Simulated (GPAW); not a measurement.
**Cost against accuracy in the optics of Ga3Sb**

How far do the settings move the optical read-outs of Ga3Sb?

Main program and level: GPAW 26.7.0; DFT, RPBE, plane-wave PAW (GPAW data sets), scalar-relativistic, RPA, optical limit.

## 1. The structure

The structure is tetragonal, space group I4/mmm (No. 139). Conventional cell: a = 4.318 Å, b = 4.318 Å, c = 9.521 Å, α = 90.00°, β = 90.00°, γ = 90.00°. Nearest to Sb lie 12 Ga at 3.05 to 3.21 Å. Nearest to Ga lie 4 Sb at 3.05 Å and 8 Ga at 3.21 Å. Ga has 8 Ga at 3.05 to 3.21 Å and 4 Sb at 3.21 Å nearest. Farther neighbours are not listed.

Structure file:

```cif
data_structure
_symmetry_space_group_name_H-M 'I4/mmm'
_symmetry_Int_Tables_number 139
_cell_length_a 4.3176
_cell_length_b 4.3176
_cell_length_c 9.5210
_cell_angle_alpha 90.000
_cell_angle_beta 90.000
_cell_angle_gamma 90.000
_cell_volume 177.49
loop_
_atom_site_label
_atom_site_type_symbol
_atom_site_symmetry_multiplicity
_atom_site_Wyckoff_symbol
_atom_site_fract_x
_atom_site_fract_y
_atom_site_fract_z
_atom_site_occupancy
Sb1 Sb 2 a 0.00000 0.00000 0.00000 1
Ga1 Ga 2 b 0.50000 0.50000 0.00000 1
Ga2 Ga 4 d 0.50000 0.00000 0.25000 1
```

## 2. Ground state

The self-consistent density comes first; it also tells whether there is a gap, which decides the occupations and the need for a Drude term.

This step: DFT, RPBE, plane-wave PAW (GPAW data sets), scalar-relativistic, ground state (GPAW 26.7.0).

Contents of gs.py:

```python
from ase import Atoms
from ase.dft.bandgap import bandgap
from gpaw import GPAW, PW, FermiDirac

atoms = Atoms(['Sb', 'Ga', 'Ga', 'Ga'],
              cell=[[-2.158799000000, 2.158799000000, 4.760484000000],
                    [2.158799000000, -2.158799000000, 4.760484000000],
                    [2.158799000000, 2.158799000000, -4.760484000000]],
              scaled_positions=[[0.000000000000, 0.000000000000, 0.000000000000],
                                [0.500000000000, 0.500000000000, 0.000000000000],
                                [0.250000000000, 0.750000000000, 0.500000000000],
                                [0.750000000000, 0.250000000000, 0.500000000000]],
              pbc=[True, True, True])
atoms.calc = GPAW(mode=PW(500), xc='RPBE', kpts={'size': (7, 7, 7), 'gamma': True},
                  occupations=FermiDirac(0.05), maxiter=150, txt='gs.txt')
print('energy (eV)', atoms.get_potential_energy())
print('Fermi level (eV)', atoms.calc.get_fermi_level())
print('valence electrons', atoms.calc.get_number_of_electrons())
print('gap (eV)', bandgap(atoms.calc, output=None)[0])
print('direct gap (eV)', bandgap(atoms.calc, direct=True, output=None)[0])
atoms.calc.write('gs.gpw')
```

Launch:

```sh
$ OMP_NUM_THREADS=1 python gs.py
```

Numbers of over 12 decimals in the logs are rounded to 6 here.

Output:

```text
__  _  _
 | _ |_)|_||  |
 |__||  | ||/\| - 26.7.0

Versions:
  Python: 3.12.14
  ASE:    3.29.0
  Numpy:  2.5.5
  Scipy:  1.18.1
  Libxc:  7.0.0

Input parameters:
  mode=PW(ecut=500.0),
  kpts=MonkhorstPack(size=(7, 7, 7), gamma=True),
  maxiter=150,
  occupations=Occupations(name='fermi-dirac', width=0.05, fixmagmom=False),
  xc=XC(name='RPBE')

Diagonalizing LCAO Hamiltonian
Converting LCAO to pw mode

       Ga

[...]
| band index |      eig [eV] | occ [0-2] |
|          0 |       -22.818 |     2.000 |
|        ... |               |           |
|          6 |         0.968 |     2.000 |
|          7 |         2.500 |     2.000 |
[...]
|         17 |        10.841 |     0.000 |
|         18 |        14.286 |     0.000 |

No gap
No difference between direct/indirect transitions

--- standard output ---
energy (eV) -11.483039
Fermi level (eV) 6.264674
valence electrons 24.0
gap (eV) 0.0
direct gap (eV) 0.0
[key lines of the parts left out:]
Converged in 9 steps
Free energy:     -11.489732
dipole moment: (-13.340640, -13.340640, -4.910237)  # |e|*Ang
```

It took 30 s on 1 thread of Intel Xeon Platinum 8488C (Sapphire Rapids), shared host; peak memory 0.21 GiB.

This step gave:

- energy: -11.48 eV
- Fermi energy: 6.265 eV
- electrons: 24

There are states at the Fermi level within the smearing, so the occupations stay smeared and the carriers get a Drude term.

## 3. Bands for the response

The response needs many more empty bands than the density does.

This step: DFT, RPBE, plane-wave PAW (GPAW data sets), scalar-relativistic, bands at fixed density (GPAW 26.7.0).

Contents of nscf.py:

```python
from ase.dft.bandgap import bandgap
from gpaw import GPAW, FermiDirac

calc = GPAW('gs.gpw').fixed_density(kpts={'size': (10, 10, 10), 'gamma': True}, nbands=61, convergence={'bands': 55},
                                    occupations=FermiDirac(0.05), txt='nscf.txt')
print('gap (eV)', bandgap(calc, output=None)[0])
print('direct gap (eV)', bandgap(calc, direct=True, output=None)[0])
print('top band over the Fermi level (eV)', min(calc.get_eigenvalues(kpt=k)[54] for k in range(len(calc.get_ibz_k_points()))) - calc.get_fermi_level())
calc.write('full.gpw', mode='all')
```

Launch:

```sh
$ OMP_NUM_THREADS=1 python nscf.py
```

Output:

```text
Diagonalizing LCAO Hamiltonian
Converting LCAO to pw mode
convergence criteria:
- Maximum integral of absolute [eigenst]ate change: 4e-08 eV^2 / valence electron
maximum number of iterations: 150

SCF iterations
|iter     |      energy | eigst |  dens |
|iter:   1||             | +3.70 |       |
|iter:   2||             | +2.35 |       |
|iter:   3||             | +1.38 |       |
[...]
|iter:  11||             | -6.22 |       |
|iter:  12||             | -7.01 |       |
|iter:  13||             | -7.52c|       |
SCF steps: 13
  __  _  _
 | _ |_)|_||  |
 |__||  | ||/\| - 26.7.0

Versions:
  Python: 3.12.14
  ASE:    3.29.0
  Numpy:  2.5.5
  Scipy:  1.18.1
  Libxc:  7.0.0

Input parameters:
  mode=PW(ecut=500.0),
  convergence={'bands': 55},
  gpts=array([30, 30, 30]),
  kpts=MonkhorstPack(size=(10, 10, 10), gamma=True),
  maxiter=150,
  nbands=61,
  occupations=Occupations(name='fermi-dirac', width=0.05, fixmagmom=False),
  parallel={},
  xc=XC(name='RPBE')

--- standard output ---
gap (eV) 0.0
direct gap (eV) 0.0
top band over the Fermi level (eV) 25.995891
```

The job ended after 4.9 min (1 thread; peak memory 0.46 GiB).

## 4. Dielectric function, RPA

Local fields let the induced charge screen the field inside the cell, which as a rule lowers ε, most along directions where the density is uneven.

This step: DFT, RPBE, plane-wave PAW (GPAW data sets), scalar-relativistic, RPA, optical limit (GPAW 26.7.0).

Contents of df.py:

```python
from gpaw.response.df import DielectricFunction

df = DielectricFunction('full.gpw', frequencies={'type': 'nonlinear', 'domega0': 0.03, 'omega2': 8},
                        ecut=30,
                        eta=0.2,
                        nbands=55,
                        rate=0.1,
                        txt='df.txt')
for direction in ['x', 'z']:
    df.get_dielectric_function(xc='RPA', direction=direction, filename=f'df_{direction}.csv')
```

Launch:

```sh
$ OMP_NUM_THREADS=1 python df.py
```

Output:

```text
Using integrator: PointIntegrator
NonLinearFrequencyDescriptor(from 0.000 to 57.539 eV, 483 points)
Nonperiodic BCs:  [False False False]
Using integrator: PointIntegrator
NonLinearFrequencyDescriptor(from 0.000 to 57.539 eV, 483 points)
Nonperiodic BCs:  [False False False]
Using integrator: PointIntegrator

Calculating chi0 body with:
    Ground state adapter containing:
    Number of spins: 1
    Number of kpoints: 1000
    Number of irreducible kpoints: 102
    Number of completely occupied states: 9
    Number of partially occupied states: 14

[...]
Integral kind: spectral function wings

Calculating drude chi0 with:
    Number of frequency points:483
    Plasma frequency decay rate: 0.1 eV

    Ground state adapter containing:
    Number of spins: 1
    Number of kpoints: 1000
    Number of irreducible kpoints: 102
    Number of completely occupied states: 9
    Number of partially occupied states: 14

Symmetries of q_c:
    Direct symmetries (Uq -> q): 16
    Indirect symmetries (TUq -> q): 0
In total 16 allowed symmetries.

102 groups of equivalent kpoints. 89.8% reduction.

Integral kind: intraband
Plasma frequency:
[[8.98-0.j 0.  +0.j 0.  +0.j]
 [0.  +0.j 8.98-0.j 0.  +0.j]
 [0.  +0.j 0.  +0.j 8.63-0.j]]
```

It took 71 s on 1 thread; peak memory 0.3 GiB.

Sum at mesh points, not converged in k. The Im ε by photon energy; read off at these points:

```csv
photon energy (eV),E ∥ x,E ∥ z
0.5,241,176
1.0,84.0,57.9
1.5,40.1,35.8
2.0,26.5,24.7
2.5,17.3,13.2
3.0,10.9,9.58
3.5,7.40,6.60
4.0,4.31,4.48
4.5,3.21,3.23
5.0,2.24,2.33
5.5,1.82,1.77
6.0,1.26,1.26
6.5,0.958,1.06
7.0,0.765,0.742
7.5,0.624,0.658
8.0,0.513,0.554
8.5,0.428,0.418
9.0,0.347,0.337
9.5,0.320,0.313
10.0,0.288,0.293
10.5,0.270,0.254
11.0,0.258,0.239
11.5,0.222,0.222
12.0,0.209,0.212
12.5,0.178,0.204
13.0,0.171,0.164
13.5,0.155,0.167
14.0,0.137,0.144
14.5,0.122,0.132
```

## 5. Local-field cutoff, 15 eV

Local fields come from the short-wavelength part of the response; the cutoff sets how many plane waves describe it.

Contents of df.py:

```python
from gpaw.response.df import DielectricFunction

df = DielectricFunction('full.gpw', frequencies={'type': 'nonlinear', 'domega0': 0.03, 'omega2': 8},
                        ecut=15,
                        eta=0.2,
                        nbands=55,
                        rate=0.1,
                        txt='df.txt')
for direction in ['z']:
    df.get_dielectric_function(xc='RPA', direction=direction, filename=f'df_{direction}.csv')
```

Launch:

```sh
$ OMP_NUM_THREADS=1 python df.py
```

Output:

```text
Using integrator: PointIntegrator
NonLinearFrequencyDescriptor(from 0.000 to 57.539 eV, 483 points)
Nonperiodic BCs:  [False False False]
Using integrator: PointIntegrator
NonLinearFrequencyDescriptor(from 0.000 to 57.539 eV, 483 points)
Nonperiodic BCs:  [False False False]
Using integrator: PointIntegrator

Calculating chi0 body with:
    Ground state adapter containing:
    Number of spins: 1
    Number of kpoints: 1000
    Number of irreducible kpoints: 102
    Number of completely occupied states: 9
    Number of partially occupied states: 14

[...]
Integral kind: spectral function wings

Calculating drude chi0 with:
    Number of frequency points:483
    Plasma frequency decay rate: 0.1 eV

    Ground state adapter containing:
    Number of spins: 1
    Number of kpoints: 1000
    Number of irreducible kpoints: 102
    Number of completely occupied states: 9
    Number of partially occupied states: 14

Symmetries of q_c:
    Direct symmetries (Uq -> q): 16
    Indirect symmetries (TUq -> q): 0
In total 16 allowed symmetries.

102 groups of equivalent kpoints. 89.8% reduction.

Integral kind: intraband
Plasma frequency:
[[8.98-0.j 0.  +0.j 0.  +0.j]
 [0.  +0.j 8.98-0.j 0.  +0.j]
 [0.  +0.j 0.  +0.j 8.63-0.j]]
```

Wall time 69 s (1 thread); peak memory 0.29 GiB.

The local-field cutoff is low, so local fields may not be converged.

The runs together. The Im ε by photon energy; read off at these points:

```csv
photon energy (eV),base run,"local-field cutoff, 15 eV"
0.5,176,177
1.0,57.9,59.2
1.5,35.8,37.1
2.0,24.7,25.5
2.5,13.2,13.8
3.0,9.58,10.1
3.5,6.60,6.88
4.0,4.48,4.74
4.5,3.23,3.32
5.0,2.33,2.37
5.5,1.77,1.75
6.0,1.26,1.25
6.5,1.06,1.02
7.0,0.742,0.720
7.5,0.658,0.636
8.0,0.554,0.515
8.5,0.418,0.390
9.0,0.337,0.319
9.5,0.313,0.304
10.0,0.293,0.276
10.5,0.254,0.245
11.0,0.239,0.235
11.5,0.222,0.213
12.0,0.212,0.197
12.5,0.204,0.189
13.0,0.164,0.152
13.5,0.167,0.152
14.0,0.144,0.129
14.5,0.132,0.125
```

## 6. Broadening, 0.5 eV

The broadening is typed; it stands in for lifetimes and for the finite mesh, and it sets peak heights.

Contents of df.py:

```python
from gpaw.response.df import DielectricFunction

df = DielectricFunction('full.gpw', frequencies={'type': 'nonlinear', 'domega0': 0.03, 'omega2': 8},
                        ecut=30,
                        eta=0.5,
                        nbands=55,
                        rate=0.1,
                        txt='df.txt')
for direction in ['x']:
    df.get_dielectric_function(xc='RPA', direction=direction, filename=f'df_{direction}.csv')
```

Launch:

```sh
$ OMP_NUM_THREADS=1 python df.py
```

Output:

```text
Using integrator: PointIntegrator
NonLinearFrequencyDescriptor(from 0.000 to 57.539 eV, 483 points)
Nonperiodic BCs:  [False False False]
Using integrator: PointIntegrator
NonLinearFrequencyDescriptor(from 0.000 to 57.539 eV, 483 points)
Nonperiodic BCs:  [False False False]
Using integrator: PointIntegrator

Calculating chi0 body with:
    Ground state adapter containing:
    Number of spins: 1
    Number of kpoints: 1000
    Number of irreducible kpoints: 102
    Number of completely occupied states: 9
    Number of partially occupied states: 14

[...]
Integral kind: spectral function wings

Calculating drude chi0 with:
    Number of frequency points:483
    Plasma frequency decay rate: 0.1 eV

    Ground state adapter containing:
    Number of spins: 1
    Number of kpoints: 1000
    Number of irreducible kpoints: 102
    Number of completely occupied states: 9
    Number of partially occupied states: 14

Symmetries of q_c:
    Direct symmetries (Uq -> q): 16
    Indirect symmetries (TUq -> q): 0
In total 16 allowed symmetries.

102 groups of equivalent kpoints. 89.8% reduction.

Integral kind: intraband
Plasma frequency:
[[8.98-0.j 0.  +0.j 0.  +0.j]
 [0.  +0.j 8.98-0.j 0.  +0.j]
 [0.  +0.j 0.  +0.j 8.63-0.j]]
```

Run time: 78 s. Hardware: 1 thread; peak memory 0.3 GiB.

The runs together. Im ε against photon energy; read off at these points:

```csv
photon energy (eV),base run,"broadening, 0.5 eV"
0.5,241,191
1.0,84.0,69.0
1.5,40.1,39.0
2.0,26.5,25.9
2.5,17.3,17.5
3.0,10.9,11.8
3.5,7.40,8.14
4.0,4.31,5.47
4.5,3.21,3.91
5.0,2.24,2.86
5.5,1.82,2.19
6.0,1.26,1.65
6.5,0.958,1.28
7.0,0.765,1.02
7.5,0.624,0.828
8.0,0.513,0.680
8.5,0.428,0.566
9.0,0.347,0.478
9.5,0.320,0.421
10.0,0.288,0.375
10.5,0.270,0.340
11.0,0.258,0.312
11.5,0.222,0.280
12.0,0.209,0.252
12.5,0.178,0.225
13.0,0.171,0.207
13.5,0.155,0.188
14.0,0.137,0.168
14.5,0.122,0.152
```

## 7. A changed input

In this try the input is made faulty on purpose, to show what that does.

Edit df.py of step 6 so:

```diff
@@ -4,5 +4,6 @@
                         ecut=30,
-                        eta=0.5,
+                        eta=0.2,
                         nbands=55,
                         rate=0.1,
+                        intraband=False,
                         txt='df.txt')
```

Launch:

```sh
$ OMP_NUM_THREADS=1 python df.py
```

Output:

```text
Using integrator: PointIntegrator
NonLinearFrequencyDescriptor(from 0.000 to 57.539 eV, 483 points)
Nonperiodic BCs:  [False False False]
Using integrator: PointIntegrator
NonLinearFrequencyDescriptor(from 0.000 to 57.539 eV, 483 points)
Nonperiodic BCs:  [False False False]

Calculating chi0 body with:
    Ground state adapter containing:
    Number of spins: 1
    Number of kpoints: 1000
    Number of irreducible kpoints: 102
    Number of completely occupied states: 9
    Number of partially occupied states: 14

    Linear response parametrization:
    q_c: [0.0, 0.0, 0.0]
    Number of frequency points: 483
    Planewave cutoff: 30.0
    Number of bands: 55
    Number of planewaves: 33
    Broadening (eta): 0.2

Integrating chi0 body.

Symmetries of q_c:
    Direct symmetries (Uq -> q): 16
    Indirect symmetries (TUq -> q): 0
In total 16 allowed symmetries.

102 groups of equivalent kpoints. 89.8% reduction.

Integral kind: spectral function

Calculating chi0 optical extensions with:
    Ground state adapter containing:
    Number of spins: 1
    Number of kpoints: 1000
    Number of irreducible kpoints: 102
    Number of completely occupied states: 9
    Number of partially occupied states: 14

    Linear response parametrization:
    Number of frequency points: 483
    Planewave cutoff: 30.0
    Number of bands: 55
    Number of planewaves: 33
    Broadening (eta): 0.2
Integrating chi0 head and wings.

Symmetries of q_c:
    Direct symmetries (Uq -> q): 16
    Indirect symmetries (TUq -> q): 0
In total 16 allowed symmetries.

102 groups of equivalent kpoints. 89.8% reduction.

Integral kind: spectral function wings
```

It took 62 s on 1 thread; peak memory 0.3 GiB.

The run finished. A setting was moved off its sound value on purpose, so it serves as a test and not as the result.

The fault put into the input: the carriers' term left out of a metal.

The base run's input doesn't have this fault.

The runs together. Im ε against photon energy; read off at these points:

```csv
photon energy (eV),sound run,this run
0.5,241,121
1.0,84.0,68.1
1.5,40.1,35.3
2.0,26.5,24.5
2.5,17.3,16.2
3.0,10.9,10.3
3.5,7.40,7.02
4.0,4.31,4.06
4.5,3.21,3.03
5.0,2.24,2.11
5.5,1.82,1.72
6.0,1.26,1.19
6.5,0.958,0.900
7.0,0.765,0.718
7.5,0.624,0.586
8.0,0.513,0.481
8.5,0.428,0.402
9.0,0.347,0.325
9.5,0.320,0.301
10.0,0.288,0.272
10.5,0.270,0.256
11.0,0.258,0.246
11.5,0.222,0.211
12.0,0.209,0.200
12.5,0.178,0.170
13.0,0.171,0.164
13.5,0.155,0.148
14.0,0.137,0.131
14.5,0.122,0.117
```

## 8. Fewer bands

Transitions reach only as high as the empty bands summed, and the bands left out also lower the static response.

Edit df.py of step 7 so:

```diff
@@ -5,5 +5,4 @@
                         eta=0.2,
-                        nbands=55,
+                        nbands=26,
                         rate=0.1,
-                        intraband=False,
                         txt='df.txt')
```

Launch:

```sh
$ OMP_NUM_THREADS=1 python df.py
```

Output:

```text
Using integrator: PointIntegrator
NonLinearFrequencyDescriptor(from 0.000 to 42.921 eV, 445 points)
Nonperiodic BCs:  [False False False]
Using integrator: PointIntegrator
NonLinearFrequencyDescriptor(from 0.000 to 42.921 eV, 445 points)
Nonperiodic BCs:  [False False False]
Using integrator: PointIntegrator

Calculating chi0 body with:
    Ground state adapter containing:
    Number of spins: 1
    Number of kpoints: 1000
    Number of irreducible kpoints: 102
    Number of completely occupied states: 9
    Number of partially occupied states: 14

[...]
Integral kind: spectral function wings

Calculating drude chi0 with:
    Number of frequency points:445
    Plasma frequency decay rate: 0.1 eV

    Ground state adapter containing:
    Number of spins: 1
    Number of kpoints: 1000
    Number of irreducible kpoints: 102
    Number of completely occupied states: 9
    Number of partially occupied states: 14

Symmetries of q_c:
    Direct symmetries (Uq -> q): 16
    Indirect symmetries (TUq -> q): 0
In total 16 allowed symmetries.

102 groups of equivalent kpoints. 89.8% reduction.

Integral kind: intraband
Plasma frequency:
[[8.98-0.j 0.  +0.j 0.  +0.j]
 [0.  +0.j 8.98-0.j 0.  +0.j]
 [0.  +0.j 0.  +0.j 8.63-0.j]]
```

It took 31 s on 1 thread; peak memory 0.29 GiB.

The runs together. The Im ε by photon energy; read off at these points:

```csv
photon energy (eV),base run,fewer bands
0.5,241,240
1.0,84.0,83.8
1.5,40.1,39.9
2.0,26.5,26.4
2.5,17.3,17.2
3.0,10.9,10.9
3.5,7.40,7.44
4.0,4.31,4.34
4.5,3.21,3.24
5.0,2.24,2.27
5.5,1.82,1.85
6.0,1.26,1.29
6.5,0.958,0.982
7.0,0.765,0.787
7.5,0.624,0.645
8.0,0.513,0.532
8.5,0.428,0.445
9.0,0.347,0.362
9.5,0.320,0.334
10.0,0.288,0.304
10.5,0.270,0.285
11.0,0.258,0.275
11.5,0.222,-
12.0,0.209,-
12.5,0.178,-
13.0,0.171,-
13.5,0.155,-
14.0,0.137,-
14.5,0.122,-
```

## 9. Summary of results

What this shows: The carriers' damping of 0.1 eV is typed, not computed; it shapes the response at the lowest energies. Spin-orbit coupling is left out although heavy atoms are present. GPAW's carrier term has the form −ωp²/(ω + i·rate)², which damps like twice the rate and fails at low energy, so the curves leave the lowest energies out. In the base run the sum runs over mesh points 0.21 Å⁻¹ apart with no interpolation, so peaks are partly noise of the mesh, and the Drude plasma energy, a sum over the Fermi surface, isn't converged.

[Machine, clock and banner lines and Python warnings are left out of the logs.]

[Logs are printed without paths, hosts, clocks, repeated set-up lines and the standing remarks that a program may print on its own settings, such as how far it seeks lower states.]

[Hosts, paths, dates, database ids (printed as entryN), source tags and the programs' standing remarks are cut or masked in the printed files.]
